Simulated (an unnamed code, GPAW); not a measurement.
**Second-order optical response of CdBrCl (model structure)**

Aim: the second-order susceptibility of CdBrCl (model structure), which has no centre of inversion. The cell was made here by substitution or stacking, whether or not such a phase is known. The cell is first relaxed with the unnamed code.

Main program and level: GPAW 26.7.0; DFT, PBE, plane-wave PAW (GPAW data sets), scalar-relativistic, independent-particle second-harmonic generation.

## (1) The starting structure

The cell holds 3 atoms: 1 Cd, 1 Br and 1 Cl. Cell: a = 4.307 Å, b = 4.304 Å, c = 29.704 Å, α = 90.0°, β = 90.0°, γ = 89.9°. The Cl of the upper face replaced by Br in a single layer of CdCl2. Vacuum lies along c. The height across the vacuum is the one that the program set for its solve, not the one typed.

## (2) Relaxation

The structure was built or cut out here, so it is relaxed before any spectrum is computed.

This step: DFT, PBE, plane-wave PAW, default files, scalar-relativistic, relaxation (unnamed code).

input.yaml

```yaml
crystal:
  lattice:
    - [4.30688265, 0.0, 0.0]
    - [0.00685821, 4.30353311, 0.0]
    - [0.0, 0.0, 18.82076046]
  atoms:
    - { symbol: Cd, position: [0.00858746, 0.49800599, 0.5001266] }
    - { symbol: Br, position: [0.50758646, 0.51474692, 0.57842594] }
    - { symbol: Cl, position: [0.0, 0.0, 0.42157406] }
  periodic: [true, true, false]
kpoints:
  mp_grid: { grid: [5, 5, 1] }
scf:
  occupations: { method: fermi_dirac, width: 0.05 }
hamiltonian:
  xc: pbe
output:
  forces: true
  stress: true
relax:
  f_tol: 0.02
  max_steps: 50
  cell: {}
```

Run with:

```bash
$ dft run input.yaml --threads 1 --pin off --max-ram 4096MiB --backend cpu --events-out ev --progress --plain --runs-dir out
```

Numbers of over 12 decimals in the logs are rounded to 6 here.

The log of the run:

```text
[...]
F+E_penalty+E_count = -12120.00766633 eV   max|allowed force component| = 3.187e-3 eV/Å   (the final SCF, on the basis selected at the relaxed cell)
  cell:  # Å, volume = 511.5493 Å³
    - [4.209143, -0.000595433, 0]
    - [0.0061076, 4.091445, 0]
    - [0, 0, 29.704143]
  atoms:
    - { symbol: Cd, position: [0.00546726, 0.504506, 0.315312] }
    - { symbol: Br, position: [0.505430, 0.503823, 0.369125] }
    - { symbol: Cl, position: [0.005277, 0.00442373, 0.266054] }
[key lines of the parts left out:]
SCF converged after 7 iterations
Free energy (F): -12120.007666 eV
Fermi energy:    -5.725579 eV
P = ½ c Tr σ = -0.0126 N/m
```

Wall time 68 s (1 thread of Arm Neoverse V2, shared host); peak memory 0.57 GiB.

With the open boundary the program solves in a cell lengthened to 29.7 Å along the normal; volumes below are of that cell.

The steps of the relaxation:

```
step  energy less that of the first step (eV)  largest force component (eV/Å)  volume (Å³)
   1                                   0.0000                          0.7517       550.56
   2                                  -0.0469                          0.2614       542.72
   3                                  -0.0565                          0.0448       537.80
   4                                  -0.0662                          0.0956       523.67
   5                                  -0.0694                          0.0532       513.35
   6                                  -0.0698                          0.0032       511.55
  7*                                  -0.0687                          0.0032       511.55
```

Relaxation steps marked * repeat the geometry before them on a plane-wave basis chosen anew for their cell, so energy and pressure can jump there.

```
cell as run  before  after  change
      a (Å)   4.307  4.209  -2.3 %
      b (Å)   4.304  4.091  -4.9 %
      γ (°)   89.91  89.92  +0.0 %
```

The atoms that moved most (Å, along periodic axes as changes of fractional coordinates times the final cell, across vacuum about the mean position):

```
atom      dx      dy      dz  length
 Br2  -0.009  -0.045   0.078   0.090
 Cd1  -0.013   0.027  -0.047   0.055
 Cl3   0.022   0.018  -0.031   0.043
```

Final coordinates:

```
Cd Br Cl
1.0
     4.20914   -0.00060    0.00000
     0.00611    4.09145    0.00000
     0.00000    0.00000   29.70414
Cd Br Cl
1 1 1
Direct
  0.00547 0.50451 0.31531
  0.50543 0.50382 0.36913
  0.00528 0.00442 0.26605
```

The relaxation ends with a largest force component of 0.0032 eV/Å.

## (3) Ground state

First the ground state: is it a metal or has it a gap?

This step: DFT, PBE, plane-wave PAW (GPAW data sets), scalar-relativistic, ground state (GPAW 26.7.0).

The cell differs from the one that the last finished run ended in (c 29.704 → 18.821 Å).

gs.py

```python
from ase import Atoms
from ase.dft.bandgap import bandgap
from gpaw import GPAW, PW, FermiDirac

atoms = Atoms(['Cd', 'Br', 'Cl'],
              cell=[[4.209142568100, -0.000595432700, 0.000000000000],
                    [0.006107600600, 4.091445326300, 0.000000000000],
                    [0.000000000000, 0.000000000000, 18.820760460000]],
              scaled_positions=[[0.005467260400, 0.504506336900, 0.496405499400],
                                [0.505429654900, 0.503822842500, 0.581337050700],
                                [0.005277004600, 0.004423730600, 0.418662949300]],
              pbc=[True, True, False])
atoms.calc = GPAW(mode=PW(500), xc='PBE', kpts={'size': (5, 6, 1), 'gamma': True},
                  occupations=FermiDirac(0.05), maxiter=150, txt='gs.txt')
print('energy (eV)', atoms.get_potential_energy())
print('Fermi level (eV)', atoms.calc.get_fermi_level())
print('valence electrons', atoms.calc.get_number_of_electrons())
print('gap (eV)', bandgap(atoms.calc, output=None)[0])
print('direct gap (eV)', bandgap(atoms.calc, direct=True, output=None)[0])
atoms.calc.write('gs.gpw')
```

Run with:

```bash
$ OMP_NUM_THREADS=1 python gs.py
```

The log of the run:

```text
__  _  _
 | _ |_)|_||  |
 |__||  | ||/\| - 26.7.0

Versions:
  Python: 3.12.14
  ASE:    3.29.0
  Numpy:  2.5.5
  Scipy:  1.18.1
  Libxc:  7.0.0

Input parameters:
  mode=PW(ecut=500.0),
  kpts=MonkhorstPack(size=(5, 6, 1), gamma=True),
  maxiter=150,
  occupations=Occupations(name='fermi-dirac', width=0.05, fixmagmom=False),
  xc=XC(name='PBE')

Diagonalizing LCAO Hamiltonian
Converting LCAO to pw mode

[...]
|         15 |         1.838 |     0.000 |
|         16 |         2.064 |     0.000 |

Gap: 3.003 eV
Transition (v -> c):
  (s=0, k=12, n=12, [0.40, 0.00, 0.00]) -> (s=0, k=0, n=13, [0.00, 0.00, 0.00])
Direct/indirect transitions are different
Direct gap: 3.074 eV
Transition at: (s=0, k=0, n=12, [0.00, 0.00, 0.00])
vacuum-level: 2.247  # V

--- standard output ---
energy (eV) -7.214698
Fermi level (eV) -3.321387
valence electrons 26.0
gap (eV) 3.003366
direct gap (eV) 3.074075
[key lines of the parts left out:]
Converged in 9 steps
Free energy:      -7.214698
dipole moment: (-28.702313, -14.907394, 0.028888)  # |e|*Ang
```

Read-outs, printed or worked out from the files:

```
energy                 : -7.215 eV
Fermi energy           : -3.321 eV
gap on the k-mesh      : 3.003 eV
direct gap on the mesh : 3.074 eV
electrons              : 26
```

There is a gap, 3.00 eV on this mesh (points off the mesh can give less).

## (4) Momentum matrix elements

Second-order sums need momentum matrix elements between all pairs of bands on a mesh that isn't folded by the point group.

This step: DFT, PBE, plane-wave PAW (GPAW data sets), scalar-relativistic, bands at fixed density, momentum matrix elements (GPAW 26.7.0).

nlo.py

```python
from ase.dft.bandgap import bandgap
from gpaw import GPAW, FermiDirac
from gpaw.nlopt.matrixel import make_nlodata

calc = GPAW('gs.gpw').fixed_density(kpts={'size': (12, 12, 1), 'gamma': True}, nbands=35, convergence={'bands': 29},
                                    occupations=FermiDirac(0.001), symmetry={'point_group': False, 'time_reversal': True}, txt='nlo.txt')
print('gap (eV)', bandgap(calc, output=None)[0])
print('direct gap (eV)', bandgap(calc, direct=True, output=None)[0])
print('top band over the Fermi level (eV)', min(calc.get_eigenvalues(kpt=k)[28] for k in range(len(calc.get_ibz_k_points()))) - calc.get_fermi_level())
calc.write('nlo.gpw', mode='all')
make_nlodata('nlo.gpw', ni=1, nf=29).write('mml.npz')
```

Run with:

```bash
$ OMP_NUM_THREADS=1 python nlo.py
```

The log of the run:

```text
Diagonalizing LCAO Hamiltonian
Converting LCAO to pw mode
convergence criteria:
- Maximum integral of absolute [eigenst]ate change: 4e-08 eV^2 / valence electron
maximum number of iterations: 150

SCF iterations
|iter     |      energy | eigst |  dens |
|iter:   1||             | +2.66 |       |
|iter:   2||             | +1.45 |       |
|iter:   3||             | +0.58 |       |
[...]
|iter:  12||             | -6.69 |       |
|iter:  13||             | -7.28 |       |
|iter:  14||             | -7.70c|       |
SCF steps: 14
  __  _  _
 | _ |_)|_||  |
[...]
Versions:
  Python: 3.12.14
  ASE:    3.29.0
  Numpy:  2.5.5
  Scipy:  1.18.1
  Libxc:  7.0.0

Input parameters:
  mode=PW(ecut=500.0),
  convergence={'bands': 29},
  gpts=array([24, 24, 98]),
  kpts=MonkhorstPack(size=(12, 12, 1), gamma=True),
  maxiter=150,
  nbands=35,
  occupations=Occupations(name='fermi-dirac', width=0.001, fixmagmom=False),
  parallel={},
  symmetry=Symmetry(point_group=False),
  xc=XC(name='PBE')

--- standard output ---
gap (eV) 2.995282
direct gap (eV) 3.074075
top band over the Fermi level (eV) 10.089706
Calculating momentum matrix elements for spin channel 0.
```

## (5) Second-harmonic generation

The second-order response, which needs sums over three bands.

This step: DFT, PBE, plane-wave PAW (GPAW data sets), scalar-relativistic, independent-particle second-harmonic generation (GPAW 26.7.0).

shg.py

```python
import numpy as np
from gpaw.mpi import world
from gpaw.nlopt.basic import NLOData
from gpaw.nlopt.shg import get_shg

nlodata = NLOData.load('mml.npz', comm=world)
w = np.linspace(0.05, 6, 121)
for pol in ['xxx', 'xxy', 'xxz']:
    x = get_shg(nlodata, freqs=w, eta=0.05, pol=pol, eshift=0, gauge='lg', out_name=f'shg_{pol}.npy')
    np.savetxt(f'shg_{pol}.txt', np.c_[w, x[1].real * 1e12, x[1].imag * 1e12], fmt='%.5g', header='eV, Re and Im chi(2) in pm/V')
```

Run with:

```bash
$ OMP_NUM_THREADS=1 python shg.py
```

The log of the run:

```text

--- standard output ---
Calculating SHG spectrum (in 1 cores).
Calculation in the lg gauge for element xxx.

Calculating SHG spectrum (in 1 cores).
Calculation in the lg gauge for element xxy.

Calculating SHG spectrum (in 1 cores).
Calculation in the lg gauge for element xxz.
```

Numbers from this step:

| Item | Value |
| --- | --- |
| largest chi(2) component at low energy | 9.536 nm pm/V |
| largest chi(2) at a resonance | 170.1 nm pm/V |

Table of |χ(2)(−2ω;ω,ω)| by pump photon energy; values in nm pm/V:

```
pump photon energy (eV)      xxx     xxy   xxz
                    0.2  0.00258  0.0192  9.65
                    0.4  0.00261  0.0198  10.0
                    0.6  0.00266  0.0210  10.7
                    0.8  0.00273  0.0228  11.7
                    1.0  0.00276  0.0256  13.3
                    1.2  0.00268  0.0298  15.8
                    1.4  0.00212  0.0369  20.1
                    1.6  0.00212  0.0489  29.2
                    1.8   0.0263  0.0657  43.1
                    2.0  0.00533  0.0936  47.1
                    2.2  0.00992   0.128  73.9
                    2.4   0.0394   0.198  91.5
                    2.6   0.0820   0.133  70.2
                    2.8   0.0335   0.128  61.1
                    3.0   0.0245   0.132  53.3
                    3.2   0.0345   0.165  61.9
                    3.4   0.0168   0.174  39.9
                    3.6   0.0339   0.151  61.7
                    3.8   0.0948  0.0887   112
                    4.0   0.0684   0.260  57.1
                    4.2   0.0457   0.110  71.6
                    4.4    0.112   0.144  45.1
                    4.6    0.181   0.296   121
                    4.8    0.303   0.380  31.5
                    5.0   0.0994   0.212  26.8
                    5.2   0.0654   0.106  42.2
                    5.4   0.0206   0.175  17.0
                    5.6   0.0288   0.101  13.1
                    5.8   0.0220  0.0322  32.9
                    6.0   0.0430   0.161  43.5
```

## (6) Summary of results

| Property | Result |
| --- | --- |
| largest chi(2) component at low energy (second-harmonic generation, xxz) | 9.54 nm pm/V |

**Reading.** The largest component at low energy is 9.54 nm pm/V; the highest resonance of the components run reaches 170 nm pm/V on the program's fine grid, a height that hangs on mesh and broadening. Heights and fine structure depend on the k-mesh and the broadening typed. These are independent-particle sums without local fields or excitons, and a gap that is too small makes χ(2) too large. The scripts print values over the cell's volume; the tables give them times the cell height, 1.88 nm. Besides steps told in other documents, this task had 1 run with a known fault of program or setting; those not told in a step above aren't shown.

[Machine, clock and banner lines and Python warnings are left out of the logs.]

[Logs are printed without paths, hosts, clocks, repeated set-up lines and the standing remarks that a program may print on its own settings, such as how far it seeks lower states.]

[Hosts, paths, dates, database ids (printed as entryN), source tags and the programs' standing remarks are cut or masked in the printed files.]
